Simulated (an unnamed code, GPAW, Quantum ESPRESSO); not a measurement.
# Bands by layer and vacuum level of monolayer T-NiS2, part 6 of 8

Aim: the bands that angle-resolved photoemission would see on monolayer T-NiS2, and the vacuum level.

unnamed code, Quantum ESPRESSO 7.5 and GPAW 26.7.0; DFT, PBEsol, plane-wave PAW, default files, scalar-relativistic (the session's first sound run).

So far, gap on the k-mesh (eV): step 3 (relaxing the atoms, PBEsol) 0.763; step 4 (layer-resolved bands, DOS and potential, PBEsol) 0.479; step 5 (the same cell in Quantum ESPRESSO) 0.483.

### 9. GPAW, plane waves

This step: DFT, PBEsol, PAW datasets of GPAW, plane waves, scalar-relativistic (GPAW 26.7.0).

GPAW, with its own PAW datasets and plane waves, is a further check on the main run's cell.

Input file run.py:

```python
import json
import numpy as np
from ase import Atoms
from ase.parallel import paropen
from gpaw import GPAW, PW, FermiDirac, Mixer, MixerDif, setup_paths

setup_paths.insert(0, '.')
atoms = Atoms(['S', 'Ni', 'S'],
              cell=[[3.282183, 0.0, -0.0], [-1.641091, 2.842454, -0.0], [-0.0, -0.0, 17.360152]],
              scaled_positions=[[-0.0, 0.0, 0.566878], [0.666667, 0.333333, 0.5], [0.333333, 0.666667, 0.433122]],
              pbc=(True, True, True),
              magmoms=[0.0, 1.0, 0.0])
params = dict(mode=PW(420),
              xc='PBEsol',
              kpts={'size': (12, 12, 1), 'gamma': True},
              occupations=FermiDirac(0.02),
              nbands=-8,
              maxiter=200,
              txt='gs.txt',
              mixer=MixerDif(0.05, 8, 80))
atoms.calc = calc = GPAW(**params)
atoms.get_potential_energy()
ef = calc.get_fermi_level()
nk, ns = len(calc.get_ibz_k_points()), calc.get_number_of_spins()
out = dict(free=atoms.get_potential_energy(force_consistent=True), ef=ef, nel=calc.get_number_of_electrons(), cell=atoms.cell[:], frac=atoms.get_scaled_positions(wrap=False),
           eig=[[calc.get_eigenvalues(k, s) for k in range(nk)] for s in range(ns)], forces=atoms.get_forces(apply_constraint=False), moments=atoms.get_magnetic_moments())
out['v'] = calc.get_electrostatic_potential().mean(axis=(0, 1))
out['site_potential'] = calc.get_atomic_electrostatic_potentials()
dos = calc.dos(shift_fermi_level=False)
e = ef + np.arange(-30, 12, 0.05)
out['e'], out['dos'] = e - ef, dos.raw_dos(e, width=0.12)
kpts = [[0.333333, 0.333333, 0.0], [0.316667, 0.316667, 0.0], [0.3, 0.3, 0.0], [0.283333, 0.283333, 0.0], ..., [0.35, 0.3, 0.0]]  # list cut here
bands = calc.fixed_density(kpts=kpts, symmetry='off', txt='bands.txt', convergence={'bands': -2})
out['band_e'] = [[bands.get_eigenvalues(k, s) for k in range(len(kpts))] for s in range(ns)]
bands.write('bands.gpw', mode='all')
with paropen('out.json', 'w') as f:
    json.dump(out, f, default=lambda a: a.tolist())
```

Run with:

```sh
> gpaw-setup -f PBEsol S > setup.log
> gpaw-setup -f PBEsol Ni > setup.log
> OMP_NUM_THREADS=1 mpirun -n 4 gpaw python run.py > run.log
```

Numbers of over 12 decimals in the logs are rounded to 6 here.

The log of the run:

```text
__  _  _
 | _ |_)|_||  |
 |__||  | ||/\| - 26.7.0

units:  Angstrom and eV
cores:  4
OpenMP: True

Versions:

Paths:

Git-hashes:

OMP_NUM_THREADS: 1

Environment variables:
  GPAW_CPUPY:          False
  GPAW_DEBUG:          False
  GPAW_MPI_BACKEND:    cgpaw
  GPAW_MPI_OPTIONS:    None
  GPAW_NO_C_EXTENSION: False
  GPAW_NO_GPU_MPI:     False
  GPAW_TRACE:          False
  GPAW_USE_GPUS:       False

Input parameters:
  mode=PW(ecut=420.0),
  kpts=MonkhorstPack(size=(12, 12, 1), gamma=True),
  maxiter=200,
  mixer=Pulay(name='pulay', nmaxold=8, beta=0.05, weight=80, sigma=0.015, g_ss=None),
  nbands=-8,
  occupations=Occupations(name='fermi-dirac', width=0.02, fixmagmom=False),
  xc=XC(name='PBEsol')

Diagonalizing LCAO Hamiltonian
Converting LCAO to pw mode

       S
            Ni
         S

Atoms  # Å, Bohr magnetons
|   | symbol |         x |        y |        z |    initial magnetic moments |
|---|--------|-----------|----------|----------|-----------------------------|
| 0 |      S |  0.000000 | 0.000000 | 9.841088 | ( 0.0000,  0.0000,  0.0000) |
| 1 |     Ni |  1.641093 | 0.947484 | 8.680076 | ( 0.0000,  0.0000,  1.0000) |
| 2 |      S | -0.000001 | 1.894970 | 7.519064 | ( 0.0000,  0.0000,  0.0000) |

Unit cell  # Å
| periodic |         x |         y |         z |   lengths |     angles |
|----------|-----------|-----------|-----------|-----------|------------|
|      yes |  3.282183 |  0.000000 | -0.000000 |  3.282183 |  90.000000 |
|      yes | -1.641091 |  2.842454 | -0.000000 |  3.282183 |  90.000000 |
|      yes | -0.000000 | -0.000000 | 17.360152 | 17.360152 | 119.999991 |

Number of symmetries: 1
Symmetry operations  # r_c * U_cc + t_c -> r_c
|   | kind |            matrix            |
|---|------|------------------------------|
| 0 |  E   |  1, 0, 0,  0, 1, 0,  0, 0, 1 |

BZ-sampling:
  Number of BZ points: 144
  Number of IBZ points: 74

  Monkhorst-Pack size: [12, 12, 1]
  Monkhorst-Pack shift: [0.041667, 0.041667, 0.0]

K-points  # in reciprocal-cell coordinates
|     |                                coordinates |     weight |
|-----|--------------------------------------------|------------|
|   0 | ( -0.00000000,  -0.00000000,   0.00000000) | 0.00694444 |
|   1 | ( -0.00000000,   0.08333333,   0.00000000) | 0.01388889 |
|   2 | ( -0.00000000,   0.16666667,   0.00000000) | 0.01388889 |
|   3 | ( -0.00000000,   0.25000000,   0.00000000) | 0.01388889 |
|   4 | ( -0.00000000,   0.33333333,   0.00000000) | 0.01388889 |
|   5 | ( -0.00000000,   0.41666667,   0.00000000) | 0.01388889 |
|   6 | ( -0.00000000,   0.50000000,   0.00000000) | 0.00694444 |
|   7 | (  0.08333333,  -0.41666667,   0.00000000) | 0.01388889 |
|   8 | (  0.08333333,  -0.33333333,   0.00000000) | 0.01388889 |
|   9 | (  0.08333333,  -0.25000000,   0.00000000) | 0.01388889 |
| ... |                                            |            |
|  73 | (  0.50000000,   0.50000000,   0.00000000) | 0.00694444 |

Plane wave coefficients: 3235
Cutoff: 420.0 eV

Spin-components: 2 (collinear spins)
Bands:           22
Projectors:      16
Spin-degeneracy: 1
Datatype:        complex128

  Storage: CPU
  Wave functions: 168_113_792 bytes (42_028_448 per core)
  Projectors: 87_877_664 bytes (21_969_416 per core)

Parallelization:
  kpt:    4
  domain: 1
  band:   1

Density:
  Valence electrons: 28.0
  Components: 2
  Grid points: [16 16 84]
  Charge: 0.0  # |e|

Potential:
  Grid points: [16 16 84]

species:
  S:
    name:    Sulfur
    Z:       16.0
    valence: 6
    core:    10
    charge:  0.0  # [|e|]
    compensation charges:
      type: gauss
      rc: 0.24  # [Å]
      lmax: 2
    cutoffs:
      filter: 1.77  # [Å]
      core: 1.66  # [Å]
    projectors
    | kind |    occ | energy [eV] | rcut [Å] |
    |------|--------|-------------|----------|
    |   3s |  2.000 |     -17.192 |    0.974 |
    |   3p |  4.000 |      -6.978 |    0.979 |
    |    s |        |      10.020 |    0.974 |
    |    p |        |      20.234 |    0.979 |
    |    d |        |       0.000 |    0.900 |

    Using partial waves for S as LCAO basis

  Ni:
    name:    Nickel
    Z:       28.0
    valence: 16
    core:    12
    charge:  0.0  # [|e|]
    compensation charges:
      type: gauss
      rc: 0.36  # [Å]
      lmax: 2
    cutoffs:
      filter: 2.14  # [Å]
      core: 1.98  # [Å]
    projectors
    | kind |    occ | energy [eV] | rcut [Å] |
    |------|--------|-------------|----------|
    |   4s |  2.000 |      -5.661 |    1.164 |
    |   3p |  6.000 |     -71.261 |    1.207 |
    |   4p |  0.000 |      -1.193 |    1.207 |
    |   3d |  8.000 |      -8.901 |    1.138 |
    |    s |        |      21.550 |    1.164 |
    |    d |        |      18.310 |    1.138 |

    Using partial waves for Ni as LCAO basis

Reference energy: -63012.987490  # eV

eigensolver:
  PPCG
  Converge bands: occupied
  niter=2

density mixing:
  Pulay-Mixer
  Linear mixing parameters: 0.05
  Old densities: 8
  Fourier metric: weight=80, sigma=0.015

occupation numbers:
  Fermi-Dirac:
    width: 0.0200  # eV

poisson solver:
  ecut: 3360.0  # eV

xc functional:
  name: PBEsol with 2 nearest neighbor stencil

convergence criteria:
- Maximum [total energy] change in last 3 cyles: 0.0005 eV / valence electron
- Maximum integral of absolute [dens]ity change: 0.0001 electrons / valence electron
- Maximum integral of absolute [eigenst]ate change: 4e-08 eV^2 / valence electron
maximum number of iterations: 200

SCF iterations
|iter     |      energy | eigst |  dens |  magmom |
|---------|-------------|-------|-------|---------|
|iter:   1|  -17.566730 | +0.42 |       |  +1.0004|
|iter:   2|  -17.454669 | -0.86 | -1.04 |  +0.9504|
|iter:   3|  -17.383367 | -1.68 | -1.11 |  +0.8414|
|iter:   4|  -17.387997 | -2.27 | -1.20 |  +0.5438|
|iter:   5|  -17.415211 | -2.11 | -1.40 |  +0.3284|
|iter:   6|  -17.431784 | -2.40 | -1.62 |  +0.0771|
|iter:   7|  -17.438040 | -2.86 | -2.03 |  -0.0051|
|iter:   8|  -17.441105c| -3.32 | -2.02 |  -0.0266|
|iter:   9|  -17.440810c| -4.40 | -2.54 |  -0.0237|
|iter:  10|  -17.441244c| -4.88 | -2.56 |  -0.0171|
|iter:  11|  -17.441406c| -5.24 | -2.81 |  -0.0074|
|iter:  12|  -17.441461c| -5.71 | -3.12 |  -0.0041|
|iter:  13|  -17.441480c| -5.92 | -3.41 |  -0.0006|
|iter:  14|  -17.441481c| -6.70 | -3.94 |  -0.0002|
|iter:  15|  -17.441482c| -7.43c| -4.09c|  -0.0001|

Converged in 15 steps
Energy contributions relative to reference atoms: (reference = -63012.987490)

Energy contributions:
  Kinetic:          13.606921
  Coulomb:         -11.991176
  Zero:              0.150156
  External:          0.000000
  Xc:              -19.207384
  Entropy:          -0.000000
  Spinorbit:         0.000000
  ----------------------------
  Free energy:     -17.441482
  Extrapolated:    -17.441482

dipole moment: (-5.662481, -8.897225, 0.000007)  # |e|*Ang

Total magnetic moment: (0.000000, 0.000000, -0.000067)

Local magnetic moments
|        x |        y |         z |
|----------|----------|-----------|
| 0.000000 | 0.000000 | -0.000497 |  # S    0
| 0.000000 | 0.000000 |  0.000466 |  # Ni   1
| 0.000000 | 0.000000 | -0.000497 |  # S    2

Fermi level: -1.849
Eigenvalues  # (at kpt = [-0.000, -0.000, 0.000])
| band index |      eig [eV] | occ [0-1] |      eig [eV] | occ [0-1] |
|------------|---------------|-----------|---------------|-----------|
|          0 |       -66.566 |     1.000 |       -66.566 |     1.000 |
|        ... |               |           |               |           |
|          6 |        -6.814 |     1.000 |        -6.813 |     1.000 |
|          7 |        -6.814 |     1.000 |        -6.813 |     1.000 |
|          8 |        -4.810 |     1.000 |        -4.810 |     1.000 |
|          9 |        -4.809 |     1.000 |        -4.809 |     1.000 |
|         10 |        -3.563 |     1.000 |        -3.564 |     1.000 |
|         11 |        -3.004 |     1.000 |        -3.005 |     1.000 |
|         12 |        -2.099 |     1.000 |        -2.099 |     1.000 |
|         13 |        -2.099 |     1.000 |        -2.099 |     1.000 |
|         14 |        -0.094 |     0.000 |        -0.094 |     0.000 |
|         15 |        -0.094 |     0.000 |        -0.094 |     0.000 |
|         16 |         3.051 |     0.000 |         3.052 |     0.000 |
|         17 |         3.231 |     0.000 |         3.231 |     0.000 |
|         18 |         4.040 |     0.000 |         4.041 |     0.000 |
|         19 |         4.173 |     0.000 |         4.173 |     0.000 |
|         20 |         5.733 |     0.000 |         5.733 |     0.000 |
|         21 |         6.177 |     0.000 |         6.177 |     0.000 |

Gap: 0.521 eV
Transition (v -> c):
  (s=0, k=0, n=13, [-0.00, -0.00, 0.00]) -> (s=0, k=39, n=14, [0.25, 0.25, 0.00])
Direct/indirect transitions are different
Direct gap: 1.188 eV
Transition at: (s=0, k=34, n=13, [0.25, -0.17, 0.00])

Forces  # eV/Ang
|        x |        y |        z |
|----------|----------|----------|
| -0.00001 | -0.00013 |  0.16293 |  # S    0
| -0.00005 |  0.00003 | -0.00004 |  # Ni   1
|  0.00009 |  0.00012 | -0.16275 |  # S    2

  Init:     1.167  # ╸
  Forces:   0.245  #

Max RSS: 330.625  # MiB
```

This step gave:

| Quantity | Value |
| --- | --- |
| free energy | -17.44 eV |
| Fermi energy | -1.849 eV |
| absolute magnetization | 0 μB |
| gap on the k-mesh | 0.5209 eV |
| ionisation potential, upper face | 5.7 eV |
| upper vacuum level less the lowest empty level (Kohn–Sham affinity) | 5.179 eV |
| ionisation potential, lower face | 5.7 eV |

A(k,E), total, spin up over k along the path and E. Zero: valence-band maximum.

Ten even steps from '0' (0.00 eV⁻¹) to '9' (5.42 eV⁻¹), each cell a mean:
```
000000004431112442221000120000
000000000023442000001222100000
000000000000000000000000000000
000000000000000000000000000000
000000000000000000000000000000
000000000000000000000000000000
000000000124543222222222100000
012222223320002100012333443200
442222332000000122221000002344
000000000013432000000000000000
000002224652124654100000000000
012220353112221123542000000000
543235301222222210234532455445
223542221000100012224589754322
232000003454445532222221222232
554432342000000022000011112455
000135310000000001444444454100
002212454555555544432111101200
543343223322222332200111222245
333100000000000000022000000122
000000000000000000000222222100
000000000000000000000000000000
```
Columns: k along the path (Å⁻¹) from 0 to 3.02; rows upwards: E (eV) from -7.45 to 5.95.

Peaks of A(k,E) at the labelled points: for each region the eleven nearest the zero at most, each over 6 % of that point's highest, and the highest may be left out; weight and spread sum the levels within three half widths or 0.3 eV, so near peaks share levels. Peaks of the spectral function, the first 40 of 70 rows:

```tsv
point	weight on	E (eV)	A (1/eV)	weight near the peak	rms spread of levels (eV)
K	total	-5.81	8.736	2	0
K	total	-5.49	16.32	4	0
K	total	-3.33	18.77	6	0.053
K	total	-2.45	8.247	2	0
K	total	-1.53	15.85	4	0
K	total	0.83	15.94	4	0
K	top	-5.81	0.459	0.101	0
K	top	-5.49	1.104	0.272	0
K	top	-3.33	3.16	0.929	0.046
K	top	-1.53	2.255	0.571	0
K	top	0.83	2.811	0.706	0
K	middle	-5.81	2.357	0.538	0
K	middle	-5.49	4.443	1.089	0
K	middle	-3.35	5.883	1.586	0.034
K	middle	-2.45	4.906	1.216	0
K	middle	-1.53	6.598	1.666	0
K	middle	0.83	3.149	0.788	0
Γ	total	-5.41	8.105	2	0
Γ	total	-4.71	16.02	4	0
Γ	total	-2.71	16.02	4	0.001
Γ	total	-1.47	8.21	2	0
Γ	total	-0.91	8.267	2	0.001
Γ	total	0.01	15.81	4	0
Γ	total	2.01	15.91	4	0
Γ	total	5.15	9.343	4	0.09
Γ	total	5.33	9.373	4	0.09
Γ	top	-5.41	1.51	0.382	0
Γ	top	-4.71	0.283	0.066	0
Γ	top	-1.47	1.598	0.394	0
Γ	top	-0.91	1.801	0.444	0.001
Γ	top	-0.01	0.966	0.241	0
Γ	top	2.01	1.372	0.344	0
Γ	top	5.15	2.681	1.123	0.09
Γ	top	5.33	2.548	1.123	0.09
Γ	middle	-5.41	2.974	0.725	0
Γ	middle	-4.71	8.51	2.13	0
Γ	middle	-2.71	10.74	2.693	0.001
Γ	middle	-1.47	1.692	0.4	0
Γ	middle	-0.91	2.565	0.627	0.001
Γ	middle	0.01	2.683	0.675	0
```

From the valence-band maximum. Table of planar mean, electrostatic potential by z:

```tsv
z (Å)	planar mean, electrostatic potential (eV)
0.0	5.70
0.5	5.70
1.0	5.70
1.5	5.70
2.0	5.70
2.5	5.70
3.0	5.70
3.5	5.70
4.0	5.70
4.5	5.69
5.0	5.68
5.5	5.60
6.0	5.26
6.5	3.65
7.0	-3.43
7.5	-17.5
8.0	-8.80
8.5	-10.00
9.0	-8.71
9.5	-11.4
10.0	-14.9
10.5	-0.438
11.0	4.36
11.5	5.41
12.0	5.64
12.5	5.69
13.0	5.70
13.5	5.70
14.0	5.70
14.5	5.70
15.0	5.70
15.5	5.70
16.0	5.70
16.5	5.70
17.0	5.70
```

The DOS has structure finer than the step of the table below, so its rows give means over 0.5 eV, whole bins alone (the curve runs from -16.4 to 7.4 eV). Peaks (eV: height): -12.30: 6.39, -5.10: 4.72, -4.40: 4.67, -3.90: 4.20, -2.20: 6.67, 0.80: 3.85, 1.40: 4.52.

The DOS by E, zero at the valence-band maximum; means over each step:

```tsv
E (eV)	DOS (states/eV/cell)
-16.0	0
-15.5	0.0170
-15.0	0.446
-14.5	0.553
-14.0	0.635
-13.5	0.776
-13.0	1.16
-12.5	3.19
-12.0	1.23
-11.5	0
-11.0	0
-10.5	0
-10.0	0
-9.5	0
-9.0	0
-8.5	0
-8.0	0
-7.5	0
-7.0	0.0567
-6.5	0.831
-6.0	1.22
-5.5	2.44
-5.0	3.56
-4.5	3.38
-4.0	3.25
-3.5	2.58
-3.0	2.66
-2.5	3.10
-2.0	4.62
-1.5	3.52
-1.0	2.39
-0.5	2.00
0.0	0.374
0.5	1.19
1.0	2.76
1.5	3.32
2.0	0.723
2.5	6.0e-4
3.0	0
3.5	0
4.0	0
4.5	0
5.0	0.216
5.5	1.50
6.0	1.67
6.5	2.53
7.0	3.07
```

Levels are drawn here with a half width of 0.08 eV, so heights of A(k,E) don't compare between steps with other widths.

(Part 6 of 8 ends here.)

[Logs are printed without paths, hosts, clocks, repeated set-up lines and the standing remarks that a program may print on its own settings, such as how far it seeks lower states.]

[Hosts, paths, dates, database ids (printed as entryN), source tags and the programs' standing remarks are cut or masked in the printed files.]

[Maps of the electrostatic potential energy from the unnamed code leave out the sawtooth potential of an applied field or a dipole correction, so their vacuum need not be flat; work functions include it.]
